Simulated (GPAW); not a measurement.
# Core-hole calculation of the Ti K edge in BaTiO3 (P4mm)

What does one-electron theory with a core hole give for the Ti K edge of BaTiO3 (P4mm)?

Program: GPAW 26.7.0. Level of theory: X-ray absorption from dipole matrix elements to empty bands, plane-wave PAW PBE. Results are calculated unless marked as measured.

An experiment to compare with: “Dielectric response of BaTiO3 electronic states under AC fields via microsecond time-resolved X-ray absorption spectroscopy” (2021, arxiv:2101.12483). The Ti K-edge X-ray absorption of an epitaxial barium titanate film was recorded with microsecond time resolution while a triangular AC voltage was applied. Changes in the pre-edge, shoulder and main-peak intensities were followed and compared with reference powders and multiple-scattering simulations. It reports Ti K-edge features by XANES, partial fluorescence yield on 650 nm epitaxial PLD film and standard powder; hump nearly flat in the film; the values are set beside the results at the end.

The database entry behind the starting cell differs from later determinations by our own check (c/a about 0.6 % short), so it need not match the best structure at ambient conditions.

## (1) The structure

The structure is tetragonal, space group P4mm (No. 99). The conventional cell has a = 4.000 Å, b = 4.000 Å, c = 4.018 Å, α = 90.00°, β = 90.00°, γ = 90.00°. Nearest to Ba lie 12 O at 2.79 to 2.88 Å. Nearest to Ti lie 6 O at 1.89 to 2.13 Å. Nearest to O lie 2 Ti at 2.00 Å and 4 Ba at 2.79 to 2.88 Å. Nearest to O lie 2 Ti at 1.89 to 2.13 Å and 4 Ba at 2.83 Å. Farther neighbours and most contacts between anions are not listed.

As a file:

```
Ba Ti O
1.0
     3.99980    0.00000    0.00000
     0.00000    3.99980    0.00000
     0.00000    0.00000    4.01800
Ba Ti O
1 1 3
Direct
  0.00000 0.00000 0.00000
  0.50000 0.50000 0.49000
  0.00000 0.50000 0.51700
  0.50000 0.00000 0.51700
  0.50000 0.50000 0.01900
```

## (2) The field without a hole

The ground state comes first: it tells whether the system has a gap, which decides how the excited electron is treated.

scf.py reads:

```python
import numpy as np
from ase import Atoms
from ase.parallel import parprint, paropen
from gpaw import GPAW, PW, FermiDirac, Mixer, MixerDif, setup_paths
from gpaw.test import gen
setup_paths.insert(0, '.')
gen('Ti', name='nch1s', xcname='PBE', corehole=(1, 0, 0), write_xml=True)
from gpaw.mpi import world
world.barrier()

atoms = Atoms('BaTiO3',
    cell=[[3.9998, 0, 0],
     [0, 3.9998, 0],
     [0, 0, 4.018]],
    scaled_positions=[[0, 0, 0],
     [0.5, 0.5, 0.49],
     [0, 0.5, 0.517],
     [0.5, 0, 0.517],
     [0.5, 0.5, 0.019]],
    pbc=True)
atoms.calc = calc = GPAW(legacy_gpaw=True, mode=PW(500, force_complex_dtype=True), xc='PBE', setups={1: 'nch1s'},
    kpts={'size': (6, 6, 6), 'gamma': True}, occupations=FermiDirac(0.05),
    charge=0, mixer=Mixer(0.1, 5, 50), maxiter=150,
    convergence={'density': 0.0001, 'eigenstates': 1e-6}, txt='scf.txt')
energy = atoms.get_potential_energy() + calc.get_reference_energy()
ef = calc.get_fermi_level()
out = dict(energy=energy, fermi=ef, forces=atoms.get_forces().tolist())
parprint(f'all-electron energy {energy:.4f} eV, Fermi level {ef:.4f} eV')
ev = np.array([[calc.get_eigenvalues(k, s) for k in range(len(calc.get_ibz_k_points()))] for s in range(calc.get_number_of_spins())])
out['homo'], out['lumo'], out['counts'] = ev[ev < ef].max(), ev[ev > ef].min(), sorted(set((ev < ef).sum((0, 2)).tolist()))
out['filled'] = (ev[:, 0] < ef).sum(1).tolist()
import json
with paropen('out.json', 'w') as f:
    json.dump(out, f)
```

Command:

```bash
$ OMP_NUM_THREADS=1 mpirun -n 4 gpaw python scf.py
```

Numbers of over 12 decimals in the logs are rounded to 6 here.

Output:

```text
Input parameters:
  convergence: {density: 0.0001,
                eigenstates: 1e-06}
  kpts: {gamma: True,
         size: (6, 6, 6)}
  maxiter: 150
  mixer: {backend: pulay,
          beta: 0.1,
          method: separate,
          nmaxold: 5,
          weight: 50}
  mode: {ecut: 500.0,
         force_complex_dtype: True,
         name: pw}
  occupations: {fixmagmom: False,
                name: fermi-dirac,
                width: 0.05}
  setups: {1: nch1s}
  xc: PBE

Initialize ...

[... PAW data sets ...]

Reference energy: -250624.414163  # eV

Spin-paired calculation

[... convergence settings ...]
Symmetries present (total): 8
  [... symmetry matrices ...]

216 k-points: 6 x 6 x 6 Monkhorst-Pack grid + [1/12,1/12,1/12]
40 k-points in the irreducible part of the Brillouin zone
       k-points in crystal coordinates                weights
   0:     0.00000000    0.00000000    0.00000000          1/216
   1:     0.00000000    0.00000000    0.16666667          2/216
   2:     0.00000000    0.00000000    0.33333333          2/216
   3:     0.00000000    0.00000000    0.50000000          1/216
   4:     0.16666667    0.00000000    0.00000000          4/216
   5:     0.16666667    0.00000000    0.16666667          8/216
   6:     0.16666667    0.00000000    0.33333333          8/216
   7:     0.16666667    0.00000000    0.50000000          4/216
   8:     0.16666667    0.16666667    0.00000000          4/216
   9:     0.16666667    0.16666667    0.16666667          8/216
          ...
  39:     0.50000000    0.50000000    0.50000000          1/216

Wave functions: Plane wave expansion
  Cutoff energy: 500.000 eV
  Number of coefficients (min, max): 1616, 1647
  Pulay-stress correction: 0.000000 eV/Ang^3 (de/decut=0.000000)
  Using FFTW library
  Wavefunction extrapolation:
    Improved wavefunction reuse through dual PAW basis

Occupation numbers: Fermi-Dirac:
  width: 0.0500  # eV

Eigensolver
   Davidson(niter=2)

Densities:
  Coarse grid: 21*21*21 grid
  Fine grid: 42*42*42 grid
  Total Charge: 0.000000

Density mixing:
  Method: separate
  Backend: pulay
  Linear mixing parameter: 0.1
  old densities: 5
  Width of damping distribution: 1.1
  Damping of long wavelength oscillations: 50

[... Hamiltonian set-up ...]
Number of atoms: 5
Number of atomic orbitals: 30
Number of bands in calculation: 28
Number of valence electrons: 40
Bands to converge: occupied

... initialized

Initializing position-dependent things.

Density initialized from atomic densities
Creating initial wave functions:
  28 bands from LCAO basis set

Positions:
   0 Ba     0.000000    0.000000    0.000000    ( 0.0000,  0.0000,  0.0000)
   1 Ti     1.999900    1.999900    1.968820    ( 0.0000,  0.0000,  0.0000)
   2 O      0.000000    1.999900    2.077306    ( 0.0000,  0.0000,  0.0000)
   3 O      1.999900    0.000000    2.077306    ( 0.0000,  0.0000,  0.0000)
   4 O      1.999900    1.999900    0.076342    ( 0.0000,  0.0000,  0.0000)

Unit cell:
           periodic     x           y           z      points  spacing
  1. axis:    yes    3.999800    0.000000    0.000000    21     0.1905
  2. axis:    yes    0.000000    3.999800    0.000000    21     0.1905
  3. axis:    yes    0.000000    0.000000    4.018000    21     0.1913

  Lengths:   3.999800   3.999800   4.018000
  Angles:   90.000000  90.000000  90.000000

Effective grid spacing dv^(1/3) = 0.1908

iter:   1   -43.263736
iter:   2   -40.157255   -0.90  -0.95
iter:   3   -38.234860   -0.99  -1.09
iter:   4   -38.217945   -2.34  -1.45
iter:   5   -38.354870   -2.08  -1.45
iter:   6   -38.361061   -1.75  -1.75
iter:   7   -38.215911   -2.21  -1.78
iter:   8   -38.198089   -3.51  -2.22
iter:   9   -38.198031c  -4.74  -2.93
iter:  10   -38.198047c  -4.79  -2.98
iter:  11   -38.198031c  -5.74  -3.19
iter:  12   -38.197999c  -5.41  -3.27
iter:  13   -38.197984c  -6.77c -3.43
iter:  14   -38.197959c  -5.42  -3.50
iter:  15   -38.197957c  -6.77c -4.16c

Converged after 15 iterations.

Dipole moment: (-0.000000, -0.000000, -2.703973) |e|*Ang

Energy contributions relative to reference atoms: (reference = -250624.414163)

Kinetic:        +37.703710
Potential:      -38.631430
External:        +0.000000
XC:             -37.458840
Entropy (-ST):   -0.000000
Local:           +0.188603
SIC:             +0.000000
--------------------------
Free energy:    -38.197957
Extrapolated:   -38.197957

Showing only first 2 kpts
 Kpt  Band  Eigenvalues  Occupancy
  0    18      7.40789    2.00000
  0    19      7.40789    2.00000
  0    20      9.49788    0.00000
  0    21      9.71107    0.00000

  1    18      7.29963    2.00000
  1    19      7.29963    2.00000
  1    20      9.53502    0.00000
  1    21     10.15393    0.00000

Fermi level: 8.61094

Gap: 1.811 eV
Transition (v -> c):
  (s=0, k=39, n=19, [0.50, 0.50, 0.50]) -> (s=0, k=0, n=20, [0.00, 0.00, 0.00])
Direct/indirect transitions are different
Direct gap: 2.090 eV
Transition at: (s=0, k=0, n=19, [0.00, 0.00, 0.00])

Forces in eV/Ang:
  0 Ba    0.00000    0.00000    0.05682
  1 Ti    0.00000    0.00000   -0.06586
  2 O    -0.00000    0.00000   -0.06259
  3 O     0.00000    0.00000   -0.06259
  4 O     0.00000    0.00000    0.20720
Scalar-relativistic atomic PBE calculation for Ti (Titanium, Z=22)
Core hole in 1s state (1s occupation: 2.0)
600 radial gridpoints.
|------------------------------------------------|
|------------------------------------------------|
[... the atom generator's iteration count ...]

Energy contributions:
-------------------------
Kinetic:     +860.511654
XC:           -41.917692
Potential:  -1672.060769
-------------------------
Total:       -853.466807

state      eigenvalue         ekin         rmax
-----------------------------------------------
1s^2.0 :  -178.884102   236.117456        0.046
2s^2.0 :   -19.728922    40.906723        0.269
2p^6.0 :   -16.326572    39.665249        0.220
3s^2.0 :    -2.301366     8.380954        0.869
3p^6.0 :    -1.428160     7.112963        0.902
3d^2.0 :    -0.156485     3.683416        0.981
4s^2.0 :    -0.164137     0.832643        2.921
4p^0.0 :    -0.053893     0.437167        3.813
-----------------------------------------------
(units: Bohr and Hartree)

Generating PAW setup
Kinetic energy of the core from tauc = 796.397006
Cutoffs:
rc(s)=2.400
rc(p)=2.000
rc(d)=2.000
rc(vbar)=1.800
rc(comp)=2.300
rc(nct)=2.400

Kinetic energy of the core states: 792.039849
Charge: 0.0
Core electrons: 10.0
Valence electrons: 12.0
Pseudo-core charge: 0.000001
Shape function alpha=1.890
Pseudo-electron charge 6.356241
state    eigenvalue         norm
--------------------------------
3s(2) :    -2.301366     0.296262
4s(2) :    -0.164137     0.992018
3p(6) :    -1.428160     0.433832
4p(0) :    -0.053893     0.982293
3d(2) :    -0.156485     0.588344
*d    :     0.843515
--------------------------------

Diagonalizing with gridspacing h=0.050

state   all-electron     PAW
-------------------------------
3s:      -2.301366    -2.301666
3p:      -1.428160    -1.428851
3d:      -0.156485    -0.156983
*f:                    0.063889
-------------------------------
all-electron energy -250662.6121 eV, Fermi level 8.6109 eV
```

It took 11 s on 4 MPI ranks of Arm Neoverse V2, shared host; peak memory 0.19 GiB.

The mesh shows a gap of 1.81 eV, so the hole is first treated in a charged cell, without the excited electron.

## (3) Spectrum without a core hole, Ti atom 2

Without a hole the spectrum is the empty density of states of the right symmetry on the absorber, weighted by matrix elements. It needs only the small cell and serves as the baseline. The data set with a hole of occupation 0 only carries the core orbital.

The absorber has 1 O at 1.89 Å, 4 O at 2.00 Å and 1 O at 2.13 Å (distorted octahedral, site symmetry 4mm).

xas.py reads:

```python
import numpy as np
from ase import Atoms
from ase.parallel import parprint, paropen
from gpaw import GPAW, PW, FermiDirac, Mixer, MixerDif, setup_paths
from gpaw.test import gen
setup_paths.insert(0, '.')
gen('Ti', name='nch1s', xcname='PBE', corehole=(1, 0, 0), write_xml=True)
from gpaw.mpi import world
world.barrier()

atoms = Atoms('BaTiO3',
    cell=[[3.9998, 0, 0],
     [0, 3.9998, 0],
     [0, 0, 4.018]],
    scaled_positions=[[0, 0, 0],
     [0.5, 0.5, 0.49],
     [0, 0.5, 0.517],
     [0.5, 0, 0.517],
     [0.5, 0.5, 0.019]],
    pbc=True)
atoms.calc = calc = GPAW(legacy_gpaw=True, mode=PW(500, force_complex_dtype=True), xc='PBE', setups={1: 'nch1s'},
    kpts={'size': (6, 6, 6), 'gamma': True}, occupations=FermiDirac(0.02),
    charge=0, mixer=Mixer(0.1, 5, 50), maxiter=150,
    convergence={'density': 0.0001, 'eigenstates': 1e-6}, txt='scf.txt')
energy = atoms.get_potential_energy() + calc.get_reference_energy()
ef = calc.get_fermi_level()
out = dict(energy=energy, fermi=ef, forces=atoms.get_forces().tolist())
parprint(f'all-electron energy {energy:.4f} eV, Fermi level {ef:.4f} eV')
ev = np.array([[calc.get_eigenvalues(k, s) for k in range(len(calc.get_ibz_k_points()))] for s in range(calc.get_number_of_spins())])
out['homo'], out['lumo'], out['counts'] = ev[ev < ef].max(), ev[ev > ef].min(), sorted(set((ev < ef).sum((0, 2)).tolist()))
out['filled'] = (ev[:, 0] < ef).sum(1).tolist()

from ase.units import Ha
from gpaw.xas import dipole_matrix_elements
nb = int(calc.get_number_of_electrons() / 2) + 47
top, nb = nb, nb + 8 + nb // 12
nscf = calc.fixed_density(kpts={'size': (6, 6, 6), 'gamma': True}, nbands=nb,
    convergence={'bands': top, 'eigenstates': 1e-5}, maxiter=60, txt='nscf.txt')
cell = atoms.cell.array
ops = [cell.T @ U.T @ np.linalg.inv(cell.T) for U in nscf.wfs.kd.symmetry.op_scc]
filled = [20]  # bands filled in the ground state, by spin
E = np.arange(-25, 34, 0.1)
fwhm = np.interp(E, [4, 25], [0.94, 3.5])
Y, X, zero, highest = 0, 0, 1e9, 1e9
for spin in range(nscf.get_number_of_spins()):
    wfs = nscf.wfs
    A = dipole_matrix_elements(wfs.setups[1])
    eps = np.zeros((wfs.kd.nibzkpts, nb))
    d = np.zeros((3, A.shape[1], wfs.kd.nibzkpts, nb), complex)
    for kpt in wfs.kpt_u:
        if kpt.s == spin and 1 in kpt.P_ani:
            eps[kpt.k] = kpt.eps_n * Ha
            d[:, :, kpt.k] = (kpt.weight * wfs.nspins / 2) ** 0.5 * np.inner(A, kpt.P_ani[1])
    world.sum(eps)
    world.sum(d)
    T = np.einsum('amkn,bmkn->abkn', d, d.conj()).real
    T = sum(np.einsum('ai,ijkn,bj->abkn', R, T, R) for R in ops) / len(ops)
    empty = np.ones_like(eps, bool) & (np.arange(nb) >= filled[spin])
    zero, highest = min(zero, eps[empty].min()), min(highest, eps[:, top - 1].min())
    lines = [(eps, T, empty)] if spin == 0 else lines + [(eps, T, empty)]
for eps, T, empty in lines:
    f = np.einsum('aakn->akn', T).reshape(3, -1)
    x = eps.ravel() - zero
    w = np.interp(x, E, fwhm) / 2.35482
    g = np.exp(-0.5 * ((E[:, None] - x) / w) ** 2) / (w * (2 * np.pi) ** 0.5)
    Y = Y + (f * empty.ravel()) @ g.T
    X = X + (f * ~empty.ravel()) @ g.T
out.update(E=E.round(2).tolist(), xas=Y.tolist(), xes=X.tolist(), zero=zero, valid=highest - zero, nk=len(eps), nb=nb)
for i in range(0, len(E), 10):
    parprint(f'{E[i]:7.2f}', *(f'{v:10.3e}' for v in Y[:, i]))
import json
with paropen('out.json', 'w') as f:
    json.dump(out, f)
```

Command:

```bash
$ OMP_NUM_THREADS=1 mpirun -n 4 gpaw python xas.py
```

Output:

```text
Input parameters:
  convergence: {density: 0.0001,
                eigenstates: 1e-06}
  kpts: {gamma: True,
         size: (6, 6, 6)}
  maxiter: 150
  mixer: {backend: pulay,
          beta: 0.1,
          method: separate,
          nmaxold: 5,
          weight: 50}
  mode: {ecut: 500.0,
         force_complex_dtype: True,
         name: pw}
  occupations: {fixmagmom: False,
                name: fermi-dirac,
[...]
*d    :     0.843515
--------------------------------

Diagonalizing with gridspacing h=0.050

state   all-electron     PAW
-------------------------------
3s:      -2.301366    -2.301666
3p:      -1.428160    -1.428851
3d:      -0.156485    -0.156983
*f:                    0.063889
-------------------------------
all-electron energy -250662.6121 eV, Fermi level 8.4220 eV
[...]
32.00  5.042e-07  5.042e-07  4.688e-07
  33.00  4.829e-07  4.829e-07  4.417e-07
[key lines of the parts left out:]
Converged after 15 iterations.
Dipole moment: (-0.000000, -0.000000, -2.703973) |e|*Ang
Free energy:    -38.197957
Fermi level: 8.42199
```

Run time: 26 s. Hardware: 4 MPI ranks; peak memory 0.26 GiB; 1.7 min of CPU time.

The Ti K spectrum, Ti atom 2, no core hole (energy from the lowest empty level; intensity scaled to a mean of 1 over the first 20 eV; polarised curves are means over the symmetry-equivalent atoms):

```csv
E (eV),isotropic,ε ⊥ c,ε ∥ c
-2.0,0.00,0.00,0.00
-1.4,0.00,0.00,0.00
-0.8,0.00,0.00,0.00
-0.2,0.01,0.01,0.00
0.4,0.02,0.03,0.01
1.0,0.04,0.04,0.04
1.6,0.07,0.07,0.08
2.2,0.10,0.08,0.15
2.8,0.26,0.20,0.37
3.4,0.47,0.39,0.61
4.0,0.43,0.37,0.56
4.6,0.46,0.37,0.64
5.2,0.44,0.37,0.60
5.8,0.26,0.24,0.30
6.4,0.17,0.17,0.16
7.0,0.16,0.17,0.14
7.6,0.13,0.14,0.11
8.2,0.10,0.10,0.09
8.8,0.11,0.11,0.10
9.4,0.12,0.12,0.12
10.0,0.18,0.18,0.17
10.6,0.36,0.36,0.36
11.2,0.76,0.74,0.78
11.8,1.37,1.34,1.44
12.4,1.97,1.92,2.09
13.0,2.25,2.20,2.36
13.6,2.22,2.20,2.27
14.2,2.11,2.11,2.09
14.8,2.02,2.04,1.99
15.4,1.96,1.97,1.93
16.0,1.90,1.91,1.89
16.6,1.90,1.91,1.89
17.2,2.00,2.02,1.96
17.8,2.14,2.17,2.07
18.4,2.23,2.27,2.15
19.0,2.21,2.26,2.11
19.6,2.09,2.15,1.98
20.2,1.95,2.01,1.82
20.8,1.83,1.89,1.72
21.4,1.80,1.86,1.70
22.0,1.87,1.91,1.77
22.6,1.98,2.02,1.90
23.2,2.09,2.13,2.01
23.8,2.16,2.20,2.08
24.4,2.21,2.25,2.14
25.0,2.27,2.31,2.19
25.6,2.34,2.38,2.25
26.2,2.36,2.41,2.27
26.8,2.31,2.36,2.21
27.4,2.17,2.22,2.07
28.0,1.97,2.02,1.88
28.6,1.77,1.81,1.69
29.2,1.61,1.65,1.54
29.8,1.52,1.55,1.46
30.4,1.49,1.52,1.43
31.0,1.49,1.52,1.43
31.6,1.49,1.52,1.42
```

Main maxima below 30 eV (height): 3.6 eV (0.48), 4.9 eV (0.48), 13.2 eV (2.26), 18.6 eV (2.24) and 26.1 eV (2.36). A K edge sees empty p states. The weak features of the first eV are p character mixed into the empty d bands; the main 4p edge lies above them.

The same matrix elements for filled bands give the Ti K emission of Ti atom 2 (ground-state approximation; energy from the lowest empty level, largest value 1):

| E (eV) | emission |
| --- | --- |
| -24.00 | 0.00 |
| -23.25 | 0.00 |
| -22.50 | 0.00 |
| -21.75 | 0.00 |
| -21.00 | 0.00 |
| -20.25 | 0.00 |
| -19.50 | 0.01 |
| -18.75 | 0.25 |
| -18.00 | 0.88 |
| -17.25 | 0.19 |
| -16.50 | 0.00 |
| -15.75 | 0.00 |
| -15.00 | 0.00 |
| -14.25 | 0.00 |
| -13.50 | 0.00 |
| -12.75 | 0.00 |
| -12.00 | 0.01 |
| -11.25 | 0.01 |
| -10.50 | 0.00 |
| -9.75 | 0.00 |
| -9.00 | 0.00 |
| -8.25 | 0.00 |
| -7.50 | 0.00 |
| -6.75 | 0.01 |
| -6.00 | 0.15 |
| -5.25 | 0.51 |
| -4.50 | 0.98 |
| -3.75 | 0.39 |
| -3.00 | 0.23 |
| -2.25 | 0.11 |
| -1.50 | 0.01 |
| -0.75 | 0.00 |
| 0.00 | 0.00 |
| 0.75 | 0.00 |
| 1.50 | 0.00 |
| 2.25 | 0.00 |
| 3.00 | 0.00 |

Emission maxima: -18.0 eV (0.88) and -4.6 eV (1.00).

## (4) Reference energy of the supercell

The photon energy needs a difference of total energies, so the cell and mesh of the coming hole run are first run without a hole.

scf.py: that of step 2 with these lines changed.

```diff
@@ -10,14 +10,19 @@
 
-atoms = Atoms('BaTiO3',
-    cell=[[3.9998, 0, 0],
-     [0, 3.9998, 0],
-     [0, 0, 4.018]],
+atoms = Atoms('Ba2Ti2O6',
+    cell=[[-3.9998, 3.9998, 0],
+     [-3.9998, -3.9998, 0],
+     [3.9998, 0, 4.018]],
     scaled_positions=[[0, 0, 0],
-     [0.5, 0.5, 0.49],
-     [0, 0.5, 0.517],
-     [0.5, 0, 0.517],
-     [0.5, 0.5, 0.019]],
+     [0.5, 0.5, 0],
+     [0.245, 0.745, 0.49],
+     [0.745, 0.245, 0.49],
+     [0.5085, 0.0085, 0.517],
+     [0.0085, 0.5085, 0.517],
+     [0.0085, 0.0085, 0.517],
+     [0.5085, 0.5085, 0.517],
+     [0.0095, 0.5095, 0.019],
+     [0.5095, 0.0095, 0.019]],
     pbc=True)
-atoms.calc = calc = GPAW(legacy_gpaw=True, mode=PW(500, force_complex_dtype=True), xc='PBE', setups={1: 'nch1s'},
-    kpts={'size': (6, 6, 6), 'gamma': True}, occupations=FermiDirac(0.05),
+atoms.calc = calc = GPAW(legacy_gpaw=True, mode=PW(500, force_complex_dtype=True), xc='PBE', setups={2: 'nch1s'},
+    kpts={'size': (5, 5, 5), 'gamma': True}, occupations=FermiDirac(0.02),
     charge=0, mixer=Mixer(0.1, 5, 50), maxiter=150,
```

Command:

```bash
$ OMP_NUM_THREADS=1 mpirun -n 4 gpaw python scf.py
```

Output:

```text
Input parameters:
  convergence: {density: 0.0001,
                eigenstates: 1e-06}
  kpts: {gamma: True,
         size: (5, 5, 5)}
  maxiter: 150
  mixer: {backend: pulay,
          beta: 0.1,
          method: separate,
          nmaxold: 5,
          weight: 50}
  mode: {ecut: 500.0,
         force_complex_dtype: True,
         name: pw}
  occupations: {fixmagmom: False,
                name: fermi-dirac,
[...]
4s(2) :    -0.164137     0.992018
3p(6) :    -1.428160     0.433832
4p(0) :    -0.053893     0.982293
3d(2) :    -0.156485     0.588344
*d    :     0.843515
--------------------------------

Diagonalizing with gridspacing h=0.050

state   all-electron     PAW
-------------------------------
3s:      -2.301366    -2.301666
3p:      -1.428160    -1.428851
3d:      -0.156485    -0.156983
*f:                    0.063889
-------------------------------
all-electron energy -501325.2249 eV, Fermi level 8.4799 eV
[key lines of the parts left out:]
Converged after 17 iterations.
Dipole moment: (3.798824, 0.000000, -5.407297) |e|*Ang
Free energy:    -76.397079
Fermi level: 8.47993
```

Run time: 35 s. Hardware: 4 MPI ranks; peak memory 0.27 GiB; 2.3 min of CPU time.

Reference energy: -501325.225 eV with the cores included.

[end of part 1 of 3]

[Banner, clock and machine lines of the logs are left out without a mark of their own.]

[Logs are printed without paths, hosts, clocks, repeated set-up lines and the standing remarks that a program may print on its own settings, such as how far it seeks lower states.]

[Hosts, paths, dates, database ids (printed as entryN), source tags and the programs' standing remarks are cut or masked in the printed files.]

[Lists of maxima count a maximum above −3 eV only where it reaches 4 % of the highest in the window and stands out from its surroundings by 2 % of it (1.5 % where it reaches 55 %); shoulders and weaker maxima are passed over, and of the rest the first, up to two pre-edge ones and the few strongest are named.]

[This study's Quantum ESPRESSO runs used version 7.5.]
